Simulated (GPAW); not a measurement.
# Near-edge structure at the Mo L₃ edge of Mo on a W site in BW

Aim: near-edge spectra at the defect, next to it and farther off in Mo on a W site in BW.

Method: X-ray absorption from dipole matrix elements to empty bands, plane-wave PAW LDA, without spin-orbit coupling, in GPAW 26.7.0.

## (1) The structure

The cell holds 28 atoms: 1 Mo, 13 W and 14 B. Its edges and angles: a = 7.040 Å, b = 7.075 Å, c = 7.075 Å, α = 73.7°, β = 65.8°, γ = 65.8°. It derives from BW. Mo on a W site, neutral, in a 28-site supercell of BW.

## (2) Relaxation

The cell was built by hand, so its atoms are relaxed first: near-edge features follow bond lengths closely.

File relax.py:

```python
import numpy as np
from ase import Atoms
from ase.parallel import parprint, paropen
from gpaw import GPAW, PW, FermiDirac, Mixer, MixerDif, setup_paths
from ase.optimize import BFGS

atoms = Atoms('MoW13B14',
    cell=[[-6.32362424, 0, 3.0951265],
     [-4.74271818, 4.24111568, -3.0951265],
     [-4.74271818, -4.24111568, -3.0951265]],
    scaled_positions=[[0.9642857, 0.2125281, 0.5017576],
     [0.25, 0.3553852, 0.6446148],
     [0.5357143, 0.4982424, 0.7874719],
     [0.1071429, 0.7839567, 0.0731862],
     [0.8214286, 0.6410995, 0.9303291],
     [0.3928571, 0.9268138, 0.2160433],
     [0.6785714, 0.0696709, 0.3589005],
     [0.1785714, 0.3589005, 0.0696709],
     [0.4642857, 0.5017576, 0.2125281],
     [0.75, 0.6446148, 0.3553852],
     [0.3214286, 0.9303291, 0.6410995],
     [0.0357143, 0.7874719, 0.4982424],
     [0.6071429, 0.0731862, 0.7839567],
     [0.8928571, 0.2160433, 0.9268138],
     [0.9642857, 0.9181647, 0.796121],
     [0.25, 0.0610218, 0.9389782],
     [0.5357143, 0.203879, 0.0818353],
     [0.1071429, 0.4895933, 0.3675496],
     [0.8214286, 0.3467361, 0.2246924],
     [0.3928571, 0.6324504, 0.5104067],
     [0.6785714, 0.7753076, 0.6532639],
     [0.1785714, 0.6532639, 0.7753076],
     [0.4642857, 0.796121, 0.9181647],
     [0.75, 0.9389782, 0.0610218],
     [0.3214286, 0.2246924, 0.3467361],
     [0.0357143, 0.0818353, 0.203879],
     [0.6071429, 0.3675496, 0.4895933],
     [0.8928571, 0.5104067, 0.6324504]],
    pbc=True)
atoms.calc = GPAW(legacy_gpaw=True, mode=PW(400), xc='LDA', setups={},
    kpts={'size': (3, 3, 3), 'gamma': True}, occupations=FermiDirac(0.08),
    charge=0, mixer=Mixer(0.1, 5, 50), maxiter=150,
    convergence={'density': 0.0001}, txt='relax.txt')
steps = []
opt = BFGS(atoms, logfile='-')
opt.attach(lambda: steps.append([atoms.get_potential_energy(), float(np.linalg.norm(atoms.get_forces(), axis=1).max())]))
done = opt.run(fmax=0.06, steps=35)
out = dict(done=bool(done), steps=steps, frac=atoms.get_scaled_positions().tolist())
import json
with paropen('out.json', 'w') as f:
    json.dump(out, f)
```

Started as:

```console
$ OMP_NUM_THREADS=1 mpirun -n 4 gpaw python relax.py
```

Numbers of over 12 decimals in the logs are rounded to 6 here.

Output:

```text
Input parameters:
  convergence: {density: 0.0001}
  kpts: {gamma: True,
         size: (3, 3, 3)}
  maxiter: 150
  mixer: {backend: pulay,
          beta: 0.1,
          method: separate,
          nmaxold: 5,
          weight: 50}
  mode: {ecut: 400.0,
         name: pw}
  occupations: {fixmagmom: False,
                name: fermi-dirac,
                width: 0.08}

Initialize ...

[... PAW data sets ...]

[...]
1   119     15.03911    0.55827
  1   120     15.43320    0.00560

Fermi level: 14.96321

No gap
No difference between direct/indirect transitions

Forces in eV/Ang:
[...]
26 B     0.01148   -0.00199   -0.00506
 27 B     0.00284    0.00812   -0.00618
Step     Time          Energy          fmax
BFGS:    0 00:54:27     -294.995097        0.095381
BFGS:    1 00:55:24     -294.995915        0.070295
BFGS:    2 00:56:37     -294.997062        0.022888
[key lines of the parts left out:]
Converged after 9 iterations.
Dipole moment: (-0.405142, 0.107791, 0.036906) |e|*Ang
Free energy:   -294.997062
```

The job ended after 5.3 min (4 MPI ranks of Arm Neoverse V2, shared host; peak memory 0.55 GiB; 21 min of CPU time).

In 2 steps the energy fell by 3 meV (energies extrapolated to zero smearing) and the largest force to 0.023 eV/Å. Atom 3 (W; the text counts from 1, the script from 0) is among those that moved most, by 0.01 Å.

## (3) The field without a hole

A plain self-consistent run shows whether there is a gap, which decides the set-up of the core-hole run.

File scf.py:

```python
import numpy as np
from ase import Atoms
from ase.parallel import parprint, paropen
from gpaw import GPAW, PW, FermiDirac, Mixer, MixerDif, setup_paths
from gpaw.test import gen
setup_paths.insert(0, '.')
gen('Mo', name='nch2p', xcname='LDA', corehole=(2, 1, 0), write_xml=True)
from gpaw.mpi import world
world.barrier()

atoms = Atoms('MoW13B14',
    cell=[[-6.32362424, 0, 3.0951265],
     [-4.74271818, 4.24111568, -3.0951265],
     [-4.74271818, -4.24111568, -3.0951265]],
    scaled_positions=[[0.9642857, 0.2131297, 0.501156],
     [0.2496114, 0.3551176, 0.6449013],
     [0.5362498, 0.4975054, 0.7872849],
     [0.1069116, 0.7838168, 0.0735344],
     [0.8216598, 0.6407514, 0.9304689],
     [0.3923216, 0.9270008, 0.2167803],
     [0.67896, 0.0693845, 0.3591682],
     [0.1786217, 0.3589353, 0.0696193],
     [0.4642857, 0.5018492, 0.2124365],
     [0.7499497, 0.6446664, 0.3553504],
     [0.3219552, 0.9300673, 0.6410087],
     [0.035586, 0.7872989, 0.4979505],
     [0.6066162, 0.073277, 0.7842184],
     [0.8929854, 0.2163352, 0.9269868],
     [0.9642857, 0.9181025, 0.7961832],
     [0.2500299, 0.0612459, 0.9386394],
     [0.535714, 0.2041315, 0.0817232],
     [0.1069847, 0.4897891, 0.3675423],
     [0.8215867, 0.3467434, 0.2244966],
     [0.3928574, 0.6325625, 0.5101542],
     [0.6785415, 0.7756463, 0.6530398],
     [0.1784335, 0.6532131, 0.7755236],
     [0.4642857, 0.7960246, 0.9182612],
     [0.7501379, 0.9387621, 0.0610727],
     [0.3215967, 0.2245057, 0.3466306],
     [0.035733, 0.0818879, 0.2037087],
     [0.6069748, 0.3676551, 0.48978],
     [0.8928384, 0.510577, 0.6323979]],
    pbc=True)
atoms.calc = calc = GPAW(legacy_gpaw=True, mode=PW(400), xc='LDA', setups={0: 'nch2p'},
    kpts={'size': (3, 3, 3), 'gamma': True}, occupations=FermiDirac(0.05),
    charge=0, mixer=Mixer(0.1, 5, 50), maxiter=150,
    convergence={'density': 0.0001}, txt='scf.txt')
energy = atoms.get_potential_energy() + calc.get_reference_energy()
ef = calc.get_fermi_level()
out = dict(energy=energy, fermi=ef, forces=atoms.get_forces().tolist())
parprint(f'all-electron energy {energy:.4f} eV, Fermi level {ef:.4f} eV')
ev = np.array([[calc.get_eigenvalues(k, s) for k in range(len(calc.get_ibz_k_points()))] for s in range(calc.get_number_of_spins())])
out['homo'], out['lumo'], out['counts'] = ev[ev < ef].max(), ev[ev > ef].min(), sorted(set((ev < ef).sum((0, 2)).tolist()))
out['filled'] = (ev[:, 0] < ef).sum(1).tolist()
import json
with paropen('out.json', 'w') as f:
    json.dump(out, f)
```

Started as:

```console
$ OMP_NUM_THREADS=1 mpirun -n 4 gpaw python scf.py
```

Output:

```text
Input parameters:
  convergence: {density: 0.0001}
  kpts: {gamma: True,
         size: (3, 3, 3)}
  maxiter: 150
  mixer: {backend: pulay,
          beta: 0.1,
          method: separate,
          nmaxold: 5,
          weight: 50}
  mode: {ecut: 400.0,
         name: pw}
  occupations: {fixmagmom: False,
                name: fermi-dirac,
                width: 0.05}
  setups: {0: nch2p}

Initialize ...

[... PAW data sets ...]

Reference energy: -5820005.793793  # eV

Spin-paired calculation

[... convergence settings ...]
Symmetries present (total): 1
  [... symmetry matrices ...]

27 k-points: 3 x 3 x 3 Monkhorst-Pack grid
14 k-points in the irreducible part of the Brillouin zone
       k-points in crystal coordinates                weights
   0:     0.00000000    0.00000000    0.00000000          1/27
   1:     0.00000000    0.00000000    0.33333333          2/27
   2:     0.00000000    0.33333333   -0.33333333          2/27
   3:     0.00000000    0.33333333    0.00000000          2/27
   4:     0.00000000    0.33333333    0.33333333          2/27
   5:     0.33333333   -0.33333333   -0.33333333          2/27
   6:     0.33333333   -0.33333333    0.00000000          2/27
   7:     0.33333333   -0.33333333    0.33333333          2/27
   8:     0.33333333    0.00000000   -0.33333333          2/27
   9:     0.33333333    0.00000000    0.00000000          2/27
          ...
  13:     0.33333333    0.33333333    0.33333333          2/27

Wave functions: Plane wave expansion
  Cutoff energy: 400.000 eV
  Number of coefficients (min, max): 5254, 5299
  Pulay-stress correction: 0.000000 eV/Ang^3 (de/decut=0.000000)
  Using FFTW library
  Wavefunction extrapolation:
    Improved wavefunction reuse through dual PAW basis

Occupation numbers: Fermi-Dirac:
  width: 0.0500  # eV

Eigensolver
   Davidson(niter=2)

Densities:
  Coarse grid: 35*35*35 grid
  Fine grid: 70*70*70 grid
  Total Charge: 0.000000

Density mixing:
  Method: separate
  Backend: pulay
  Linear mixing parameter: 0.1
  old densities: 5
  Width of damping distribution: 1.1
  Damping of long wavelength oscillations: 50

[... Hamiltonian set-up ...]
Number of atoms: 28
Number of atomic orbitals: 238
Number of bands in calculation: 147
Number of valence electrons: 238
Bands to converge: occupied

... initialized

Initializing position-dependent things.

Density initialized from atomic densities
Creating initial wave functions:
  147 bands from LCAO basis set

                       B B       B
                    MoW     W W      W
                 B       B W    B  W    B

          B    W  B    W B       B
             W      W W     W W
                 B       B B

Atomic positions and initial magnetic moments

Positions:
   0 Mo    -9.485436   -1.221553    0.773782    ( 0.0000,  0.0000,  0.0000)
   1 W     -6.321257   -1.229006   -2.322606    ( 0.0000,  0.0000,  0.0000)
   2 W     -9.484441   -1.228988   -2.316828    ( 0.0000,  0.0000,  0.0000)
   3 W     -4.742244    3.012390   -2.322705    ( 0.0000,  0.0000,  0.0000)
   4 W    -12.647723   -1.228725   -2.319985    ( 0.0000,  0.0000,  0.0000)
   5 W     -7.905526    3.012127   -2.325862    ( 0.0000,  0.0000,  0.0000)
   6 W     -6.325993   -1.229006    0.775042    ( 0.0000,  0.0000,  0.0000)
[...]
25 B     -1.580466   -0.516656   -0.773359    ( 0.0000,  0.0000,  0.0000)
  26 B     -7.904854   -0.517946   -0.775206    ( 0.0000,  0.0000,  0.0000)
  27 B    -11.066782   -0.516657   -0.774204    ( 0.0000,  0.0000,  0.0000)

Unit cell:
           periodic     x           y           z      points  spacing
  1. axis:    yes   -6.323624    0.000000    3.095127    35     0.1728
  2. axis:    yes   -4.742718    4.241116   -3.095127    35     0.1827
  3. axis:    yes   -4.742718   -4.241116   -3.095127    35     0.1827

  Lengths:   7.040457   7.075327   7.075327
  Angles:   73.657213  65.810534  65.810534

Effective grid spacing dv^(1/3) = 0.1892

iter:   1  -308.851137
iter:   2  -301.292557   -0.94  -1.14
iter:   3  -294.909952   -0.30  -1.24
iter:   4  -294.867060   -1.49  -1.62
iter:   5  -294.850602c  -2.25  -1.69
iter:   6  -295.009630   -2.13  -1.80
iter:   7  -294.913717   -1.97  -2.02
iter:   8  -294.911153c  -2.85  -2.47
iter:   9  -294.897708c  -2.56  -2.57
iter:  10  -294.881764c  -3.50  -2.66
iter:  11  -294.883074c  -3.56  -3.08
iter:  12  -294.880428c  -3.86  -3.14
iter:  13  -294.880058c  -4.73  -3.35
iter:  14  -294.879907c  -5.88  -3.71
iter:  15  -294.879886c  -6.01  -3.94
iter:  16  -294.879907c  -6.25  -4.06c
iter:  17  -294.879876c  -5.76  -4.13c
iter:  18  -294.879876c  -7.36  -4.38c
iter:  19  -294.879881c  -7.06  -4.76c
iter:  20  -294.879879c  -8.00c -4.85c

Converged after 20 iterations.

Dipole moment: (-0.404636, 0.108230, 0.038260) |e|*Ang

Energy contributions relative to reference atoms: (reference = -5820005.793793)

Kinetic:       +161.520188
Potential:     -163.555381
External:        +0.000000
XC:            -291.602860
Entropy (-ST):   -0.094988
Local:           -1.194332
SIC:             +0.000000
--------------------------
Free energy:   -294.927373
Extrapolated:  -294.879879

Showing only first 2 kpts
 Kpt  Band  Eigenvalues  Occupancy
  0   117     14.92367    1.36594
  0   118     15.17473    0.02802
  0   119     15.22636    0.01007
  0   120     15.41652    0.00023

  1   117     14.79796    1.92759
  1   118     14.85614    1.78527
  1   119     15.03911    0.35267
  1   120     15.43344    0.00016

Fermi level: 14.96204

No gap
No difference between direct/indirect transitions

Forces in eV/Ang:
  0 Mo   -0.00000   -0.02326    0.00000
  1 W     0.00846   -0.02598   -0.01097
  2 W     0.00907   -0.04259    0.01505
  3 W     0.00676   -0.02491   -0.00873
  4 W    -0.00675   -0.02491    0.00873
  5 W    -0.00908   -0.04259   -0.01505
  6 W    -0.00845   -0.02598    0.01098
[...]
25 B    -0.00081    0.00071    0.00469
 26 B     0.00830   -0.01096   -0.00892
 27 B     0.00081    0.00072   -0.00469
Scalar-relativistic atomic LDA calculation for Mo (Molybdenum, Z=42)
Core hole in 2p state (2p occupation: 6.0)
750 radial gridpoints.
|------------------------------------------------|
|------------------------------------------------|
[... the atom generator's iteration count ...]

Energy contributions:
-------------------------
Kinetic:    +4165.433536
XC:          -119.190488
Potential:  -8089.396636
-------------------------
Total:      -4043.153588

state      eigenvalue         ekin         rmax
-----------------------------------------------
1s^2.0 :  -726.903549   921.819729        0.023
2s^2.0 :  -102.713558   186.491318        0.130
2p^6.0 :   -91.946581   179.776363        0.104
3s^2.0 :   -17.462235    49.159395        0.384
3p^6.0 :   -13.925054    45.538697        0.377
3d^10.0:    -8.133190    40.156221        0.322
4s^2.0 :    -2.366080    11.169755        0.987
4p^6.0 :    -1.418343     8.974676        1.069
4d^5.0 :    -0.144545     3.941302        1.389
5s^1.0 :    -0.158732     1.146001        2.925
5p^0.0 :    -0.042684     0.511028        4.040
-----------------------------------------------
(units: Bohr and Hartree)

Generating PAW setup
Kinetic energy of the core from tauc = 4148.175022423094
Cutoffs:
rc(s)=2.340
rc(p)=2.450
rc(d)=2.450
rc(vbar)=2.340
rc(comp)=2.270
rc(nct)=2.450

Kinetic energy of the core states: 4068.393457
Charge: 0.0
Core electrons: 28.0
Valence electrons: 14.0
Pseudo-core charge: 0.000408
Shape function alpha=1.941
Pseudo-electron charge 7.312429
state    eigenvalue         norm
--------------------------------
4s(2) :    -2.366080     0.495578
5s(1) :    -0.158732     0.977403
4p(6) :    -1.418343     0.336432
5p(0) :    -0.042684     0.983393
4d(5) :    -0.144545     0.664974
*d    :     0.855455
--------------------------------

Diagonalizing with gridspacing h=0.050

state   all-electron     PAW
-------------------------------
4s:      -2.366080    -2.366752
4p:      -1.418343    -1.419647
4d:      -0.144545    -0.146057
*f:                    0.066505
-------------------------------
all-electron energy -5820300.6737 eV, Fermi level 14.9620 eV
```

It took 3 min on 4 MPI ranks; peak memory 0.5 GiB; 12 min of CPU time.

The mesh shows no gap, so the system is treated as a metal and the core electron is put at the Fermi level (neutral cell).

## (4) Reference energy of the cell

The photon energy needs a difference of total energies, so the cell and mesh of the coming hole run are first run without a hole.

scf.py: that of step 3 with these lines changed.

```diff
@@ -44,3 +44,3 @@
 atoms.calc = calc = GPAW(legacy_gpaw=True, mode=PW(400), xc='LDA', setups={0: 'nch2p'},
-    kpts={'size': (3, 3, 3), 'gamma': True}, occupations=FermiDirac(0.05),
+    kpts={'size': (4, 4, 4), 'gamma': True}, occupations=FermiDirac(0.1),
     charge=0, mixer=Mixer(0.1, 5, 50), maxiter=150,
```

Output:

```text
Input parameters:
  convergence: {density: 0.0001}
  kpts: {gamma: True,
         size: (4, 4, 4)}
  maxiter: 150
  mixer: {backend: pulay,
          beta: 0.1,
          method: separate,
          nmaxold: 5,
          weight: 50}
  mode: {ecut: 400.0,
         name: pw}
  occupations: {fixmagmom: False,
                name: fermi-dirac,
                width: 0.1}
  setups: {0: nch2p}

Initialize ...

[...]
5s(1) :    -0.158732     0.977403
4p(6) :    -1.418343     0.336432
5p(0) :    -0.042684     0.983393
4d(5) :    -0.144545     0.664974
*d    :     0.855455
--------------------------------

Diagonalizing with gridspacing h=0.050

state   all-electron     PAW
-------------------------------
4s:      -2.366080    -2.366752
4p:      -1.418343    -1.419647
4d:      -0.144545    -0.146057
*f:                    0.066505
-------------------------------
all-electron energy -5820300.5350 eV, Fermi level 14.9367 eV
[key lines of the parts left out:]
Converged after 20 iterations.
Dipole moment: (-0.402276, 0.108048, 0.033467) |e|*Ang
Free energy:   -294.946081
Fermi level: 14.93672
```

Elapsed: 6.6 min, on 4 MPI ranks; peak memory 0.63 GiB.

Reference energy: -5820300.535 eV with the cores included.

[end of part 1 of 3]

[Banner, clock and machine lines of the logs are left out without a mark of their own.]

[Logs are printed without paths, hosts, clocks, repeated set-up lines and the standing remarks that a program may print on its own settings, such as how far it seeks lower states.]

[Hosts, paths, dates, database ids (printed as entryN), source tags and the programs' standing remarks are cut or masked in the printed files.]

[Lists of maxima count a maximum above −3 eV only where it reaches 4 % of the highest in the window and stands out from its surroundings by 2 % of it (1.5 % where it reaches 55 %); shoulders and weaker maxima are passed over, and of the rest the first, up to two pre-edge ones and the few strongest are named.]
